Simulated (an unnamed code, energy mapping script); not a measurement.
# TiClO: energy mapping under PBE+U (3 eV), part 3 of 3

How strongly do the moments of TiClO couple under PBE+U (3 eV)? The plan is to run several orders and fit a Heisenberg model.

PBE with U = 3 eV on Ti d, ortho-atomic projectors; plane waves, U on orthogonalised atomic orbitals unless named otherwise, collinear spin, no spin–orbit coupling.

So far. Step 7 (Compensated +−+− start in cell B (12 atoms)): The run ends antiferromagnetic, 22.91 meV a magnetic atom below the parallel order of its cell. Step 8 (Uncompensated +++− start in cell B (12 atoms)): The run ends ferrimagnetic, 11.60 meV a magnetic atom below the parallel order of its cell.

The database entry behind the starting cell differs from later determinations by our own check (old inner coordinates), so it need not match the best structure at ambient conditions.

## Step 9: Order 6: parallel, cell C of 12 atoms

A new cell needs its own zero of energy.

This run holds the same structure in another cell (a 3.790 → 3.380 Å, b 6.760 → 7.580 Å, c 8.712 → 8.879 Å, α 112.8 → 115.3°).

File input.yaml:

```yaml
crystal:
  lattice:
    - [-3.38, 0.0, 0.0]
    - [0.0, -7.58, 0.0]
    - [0.0, 3.79, 8.03]
  atoms:
    - { symbol: Ti, position: [0.0, 0.311, 0.122], spin: 1.0 }
    - { symbol: Ti, position: [0.0, 0.811, 0.122], spin: 1.0 }
    - { symbol: Ti, position: [0.5, 0.939, 0.878], spin: 1.0 }
    - { symbol: Ti, position: [0.5, 0.439, 0.878], spin: 1.0 }
    - { symbol: Cl, position: [0.5, 0.41, 0.32] }
    - { symbol: Cl, position: [0.5, 0.91, 0.32] }
    - { symbol: Cl, position: [0.0, 0.84, 0.68] }
    - { symbol: Cl, position: [0.0, 0.34, 0.68] }
    - { symbol: O, position: [0.5, 0.7175, 0.935] }
    - { symbol: O, position: [0.5, 0.2175, 0.935] }
    - { symbol: O, position: [0.0, 0.5325, 0.065] }
    - { symbol: O, position: [0.0, 0.0325, 0.065] }
magnetization:
  spin_polarized: true
kpoints:
  mp_grid: { grid: [8, 4, 4] }
hamiltonian:
  xc: pbe
  hubbard:
    sites:
      - { species: Ti, l: d, u_eff: 3.0 }
      - { site: 0, l: d, u_eff: 3.0, starting_ns: [{ spin: up, occupation_matrix: ti1_major }, { spin: down, occupation_matrix: ti1_minor }] }
      - { site: 1, l: d, u_eff: 3.0, starting_ns: [{ spin: up, occupation_matrix: ti1_major }, { spin: down, occupation_matrix: ti1_minor }] }
      - { site: 2, l: d, u_eff: 3.0, starting_ns: [{ spin: up, occupation_matrix: ti2_major }, { spin: down, occupation_matrix: ti2_minor }] }
      - { site: 3, l: d, u_eff: 3.0, starting_ns: [{ spin: up, occupation_matrix: ti2_major }, { spin: down, occupation_matrix: ti2_minor }] }
    projectors: ortho-atomic
    occupation_matrices:
      ti1_major:
        matrix:
          - [0.83, 0.0, 0.0, -0.299, 0.0]
          - [0.0, 0.206, 0.0, 0.0, 0.0]
          - [0.0, 0.0, 0.13, 0.0, 0.0]
          - [-0.299, 0.0, 0.0, 0.416, 0.0]
          - [0.0, 0.0, 0.0, 0.0, 0.117]
      ti1_minor:
        matrix:
          - [0.093, 0.0, 0.0, 0.067, 0.0]
          - [0.0, 0.192, 0.0, 0.0, 0.0]
          - [0.0, 0.0, 0.114, 0.0, 0.0]
          - [0.067, 0.0, 0.0, 0.196, 0.0]
          - [0.0, 0.0, 0.0, 0.0, 0.105]
      ti2_major:
        matrix:
          - [0.83, 0.0, 0.0, -0.299, 0.0]
          - [0.0, 0.206, 0.0, 0.0, 0.0]
          - [0.0, 0.0, 0.13, 0.0, 0.0]
          - [-0.299, 0.0, 0.0, 0.416, 0.0]
          - [0.0, 0.0, 0.0, 0.0, 0.117]
      ti2_minor:
        matrix:
          - [0.093, 0.0, 0.0, 0.067, 0.0]
          - [0.0, 0.192, 0.0, 0.0, 0.0]
          - [0.0, 0.0, 0.114, 0.0, 0.0]
          - [0.067, 0.0, 0.0, 0.196, 0.0]
          - [0.0, 0.0, 0.0, 0.0, 0.105]
scf:
  occupations: { method: fermi_dirac, width: 0.05 }
output:
  eigenvalues: true
```

Command:

```console
$ dft run input.yaml --threads 4 --pin off --max-ram 14336MiB --backend cpu --events-out ev --progress --plain --runs-dir out
```

Numbers of over 12 decimals in the logs are rounded to 6 here.

Output:

```text
[...]
Crystal: 12 atoms, lattice volume = 205.732 Å³
Basis set: ecut = 420 eV, 4017 PW (Γ)
Bands: 64, of which v1, the nominal top of the filled ones, is band 50 counted from 1 (49 counted from 0)
Symmetry: 16 space group operations
[...]
k-points: 35 of 128
[...]
Starting moments: Σ|m| = 4 μB on 4 of 12 sites
[...]
k-point 0 ↑: bands = [... 46 lower, 4.3613, 4.5951, 5.8202, 5.8202, 5.9310, 5.9390, 8.4954, 9.2874, ... 10 higher]
  k-point 1 ↑: bands = [... 46 lower, 4.1783, 4.5781, 5.8279, 5.8279, 5.9293, 5.9720, 8.4956, 9.2872, ... 10 higher]
  k-point 2 ↑: bands = [... 46 lower, 3.9957, 4.5603, 5.8344, 5.8344, 5.9352, 5.9935, 8.4957, 9.2869, ... 10 higher]
  k-point 34 ↓: bands = [... 46 lower, 4.2298, 4.2298, 9.4144, 9.4144, 9.4345, 9.4345, 9.8556, 9.8556, ... 10 higher]
Occupation matrices written to <dir>
[key lines of the parts left out:]
SCF converged after 14 iterations
Magnetization: 4.0000 μB (52.0000 up, 48.0000 down)
Free energy (F): -16595.823317 eV
Fermi energy:    7.615113 eV
```

The job ended after 20 s (4 threads of Arm Neoverse V2, shared host; peak memory 1.2 GiB; 77 s of CPU time).

The run ends ferromagnetic. For each magnetic atom its energy differs from the parallel run of the first cell by 0.00 meV, an error that one common reference would have brought in.

## Step 10: Compensated +−+− start in cell C (12 atoms)

This order reverses 2 of the 4 neighbours at 3.21 Å, 0 of the 2 neighbours at 3.38 Å and 2 of the 2 neighbours at 3.79 Å, counted for an average magnetic atom.

input.yaml, as its differences from that of step 9:

```diff
@@ -7,5 +7,5 @@
     - { symbol: Ti, position: [0.0, 0.311, 0.122], spin: 1.0 }
-    - { symbol: Ti, position: [0.0, 0.811, 0.122], spin: 1.0 }
+    - { symbol: Ti, position: [0.0, 0.811, 0.122], spin: -1.0 }
     - { symbol: Ti, position: [0.5, 0.939, 0.878], spin: 1.0 }
-    - { symbol: Ti, position: [0.5, 0.439, 0.878], spin: 1.0 }
+    - { symbol: Ti, position: [0.5, 0.439, 0.878], spin: -1.0 }
     - { symbol: Cl, position: [0.5, 0.41, 0.32] }
@@ -28,5 +28,5 @@
       - { site: 0, l: d, u_eff: 3.0, starting_ns: [{ spin: up, occupation_matrix: ti1_major }, { spin: down, occupation_matrix: ti1_minor }] }
-      - { site: 1, l: d, u_eff: 3.0, starting_ns: [{ spin: up, occupation_matrix: ti1_major }, { spin: down, occupation_matrix: ti1_minor }] }
+      - { site: 1, l: d, u_eff: 3.0, starting_ns: [{ spin: up, occupation_matrix: ti1_minor }, { spin: down, occupation_matrix: ti1_major }] }
       - { site: 2, l: d, u_eff: 3.0, starting_ns: [{ spin: up, occupation_matrix: ti2_major }, { spin: down, occupation_matrix: ti2_minor }] }
-      - { site: 3, l: d, u_eff: 3.0, starting_ns: [{ spin: up, occupation_matrix: ti2_major }, { spin: down, occupation_matrix: ti2_minor }] }
+      - { site: 3, l: d, u_eff: 3.0, starting_ns: [{ spin: up, occupation_matrix: ti2_minor }, { spin: down, occupation_matrix: ti2_major }] }
     projectors: ortho-atomic
```

Output:

```text
[...]
Crystal: 12 atoms, lattice volume = 205.732 Å³
Basis set: ecut = 420 eV, 4017 PW (Γ)
Bands: 64, of which v1, the nominal top of the filled ones, is band 50 counted from 1 (49 counted from 0)
Symmetry: 4 space group operations
[...]
k-points: 50 of 128
[...]
Starting moments: Σ|m| = 4 μB on 4 of 12 sites
[...]
k-point 0 ↑: bands = [... 46 lower, 4.3686, 4.5857, 5.8717, 5.8901, 8.7152, 9.4552, 9.5887, 9.7738, ... 10 higher]
  k-point 1 ↑: bands = [... 46 lower, 4.1947, 4.5683, 5.8854, 5.8991, 8.7154, 9.4556, 9.6034, 9.7962, ... 10 higher]
  k-point 2 ↑: bands = [... 46 lower, 4.0066, 4.5500, 5.8955, 5.9088, 8.7157, 9.4560, 9.6212, 9.8171, ... 10 higher]
  k-point 49 ↓: bands = [... 46 lower, 4.2107, 4.2107, 6.5963, 6.5963, 8.9765, 8.9765, 9.2413, 9.2413, ... 10 higher]
Occupation matrices written to <dir>
[key lines of the parts left out:]
SCF converged after 15 iterations
Magnetization: 0.0000 μB (50.0000 up, 50.0000 down)
Free energy (F): -16595.822951 eV
Fermi energy:    7.702064 eV
```

Run time: 17 s. Hardware: 4 threads; peak memory 1.4 GiB; 67 s of CPU time.

The run ends antiferromagnetic, 0.09 meV a magnetic atom above the parallel order of its cell.

## Step 11: Order 8: uncompensated +++−, cell C of 12 atoms

This order reverses 2 of the 4 neighbours at 3.21 Å, 0 of the 2 neighbours at 3.38 Å and 1 of the 2 neighbours at 3.79 Å, counted for an average magnetic atom.

input.yaml, as its differences from that of step 10:

```diff
@@ -7,3 +7,3 @@
     - { symbol: Ti, position: [0.0, 0.311, 0.122], spin: 1.0 }
-    - { symbol: Ti, position: [0.0, 0.811, 0.122], spin: -1.0 }
+    - { symbol: Ti, position: [0.0, 0.811, 0.122], spin: 1.0 }
     - { symbol: Ti, position: [0.5, 0.939, 0.878], spin: 1.0 }
@@ -28,3 +28,3 @@
       - { site: 0, l: d, u_eff: 3.0, starting_ns: [{ spin: up, occupation_matrix: ti1_major }, { spin: down, occupation_matrix: ti1_minor }] }
-      - { site: 1, l: d, u_eff: 3.0, starting_ns: [{ spin: up, occupation_matrix: ti1_minor }, { spin: down, occupation_matrix: ti1_major }] }
+      - { site: 1, l: d, u_eff: 3.0, starting_ns: [{ spin: up, occupation_matrix: ti1_major }, { spin: down, occupation_matrix: ti1_minor }] }
       - { site: 2, l: d, u_eff: 3.0, starting_ns: [{ spin: up, occupation_matrix: ti2_major }, { spin: down, occupation_matrix: ti2_minor }] }
```

Output:

```text
[...]
Crystal: 12 atoms, lattice volume = 205.732 Å³
Basis set: ecut = 420 eV, 4017 PW (Γ)
Bands: 64, of which v1, the nominal top of the filled ones, is band 50 counted from 1 (49 counted from 0)
Symmetry: 4 space group operations
[...]
k-points: 35 of 128 (time reversal used)
[...]
Starting moments: Σ|m| = 4 μB on 4 of 12 sites
[...]
k-point 0 ↑: bands = [... 46 lower, 4.3750, 4.5910, 5.8218, 5.8790, 5.9372, 8.5897, 9.3867, 9.6096, ... 10 higher]
  k-point 1 ↑: bands = [... 46 lower, 4.1995, 4.5738, 5.8289, 5.8900, 5.9530, 8.5899, 9.3868, 9.6342, ... 10 higher]
  k-point 2 ↑: bands = [... 46 lower, 4.0032, 4.5558, 5.8349, 5.8991, 5.9675, 8.5901, 9.3869, 9.6572, ... 10 higher]
  k-point 34 ↓: bands = [... 46 lower, 4.2260, 4.2359, 6.5937, 9.0120, 9.1907, 9.3484, 9.4180, 9.5994, ... 10 higher]
Occupation matrices written to <dir>
[key lines of the parts left out:]
SCF converged after 16 iterations
Magnetization: 2.0000 μB (51.0000 up, 49.0000 down)
Free energy (F): -16595.823619 eV
Fermi energy:    7.658025 eV
```

Run time: 32 s. Hardware: 4 threads; peak memory 1.1 GiB; 2.1 min of CPU time.

The run ends ferrimagnetic, 0.08 meV a magnetic atom below the parallel order of its cell.

## Step 12: From energies to couplings

Each energy difference is a sum of couplings weighted by the pairs that the order reverses. A few near shells are fitted to the differences by least squares. Energies are those extrapolated to zero occupation width, not the free energies F.

The orders that converged (zero: parallel moments in the same cell):

| order | atoms | energy (meV a magnetic atom) | moments (μB) | moments kept as typed | opposed neighbours at 3.21, 3.38, 3.79 Å |
| --- | --- | --- | --- | --- | --- |
| parallel in cell A | 6 | 0.00 | 0.68 | yes | 0, 0, 0 |
| compensated +− in cell A | 6 | -0.48 | 0.68 | yes | 4, 0, 0 |
| parallel in cell B | 12 | 0.00 | 0.68 | yes | 0, 0, 0 |
| compensated +−+− in cell B | 12 | -22.91 | 0.66 | yes | 2, 2, 0 |
| uncompensated +++− in cell B | 12 | -11.60 | 0.65 to 0.68 | yes | 2, 1, 0 |
| parallel in cell C | 12 | 0.00 | 0.68 | yes | 0, 0, 0 |
| compensated +−+− in cell C | 12 | 0.09 | 0.68 | yes | 2, 0, 2 |
| uncompensated +++− in cell C | 12 | -0.08 | 0.68 | yes | 2, 0, 1 |

Fitted to E = −Σ J e·e over ordered pairs of unit vectors (J > 0 favours parallel moments):

| pair | distance (Å) | neighbours | J (meV) |
| --- | --- | --- | --- |
| Ti–Ti | 3.21 | 4 | -0.0606 |
| Ti–Ti | 3.38 | 2 | -5.67 |
| Ti–Ti | 3.79 | 2 | 0.0835 |

These orders cannot tell some unfitted shells from fitted ones: the value at 3.21 Å holds J(3.21) + J(5.76) + J(6.25), the value at 3.38 Å holds J(3.38) + 2 J(5.08) and the value at 3.79 Å holds J(3.79) + 2 J(5.08); other unfitted shells add to the values wholly or in part. No temperature is drawn.

## Step 13: Results

```
lowest order tried                                              : compensated +−+− in cell B
largest fitted value (a combination of shells), Ti–Ti at 3.38 Å : -5.67 meV
```

**Reading.** Of the orders tried, TiClO prefers the order “compensated +−+− in cell B” under PBE+U (3 eV), with 2 of 4 neighbours at 3.21 Å, 2 of 2 neighbours at 3.38 Å and 0 of 2 neighbours at 3.79 Å opposed. The largest fitted value is -5.7 meV, at 3.38 Å. It is a combination of shells that these orders cannot split, so neither its size nor its sign can be laid on that pair alone. The orders also reverse pairs at 5.08, 5.76 and 6.25 Å, which are not fitted, so the fitted values hold their part too. The 5 differences hold only 3 independent equations for a pair model, so the fit of 3 couplings has none to spare and its small miss tests the pair form alone. In the fitted orders moments change by up to 4.0 % against the parallel run of the same cell, so their size stays put. With a near shell that the orders cannot separate, no temperature is given.

[Logs and program files are shortened in this print: banners, set-up blocks, solver, clock and traceback lines can be left out without a mark of their own.]

[Logs are printed without paths, hosts, clocks, repeated set-up lines and the standing remarks that a program may print on its own settings, such as how far it seeks lower states.]

[Hosts, paths, dates, database ids (printed as entryN), source tags and the programs' standing remarks are cut or masked in the printed files.]

[Where a cell is said to come from a database of computed structures, the database is the Materials Project.]
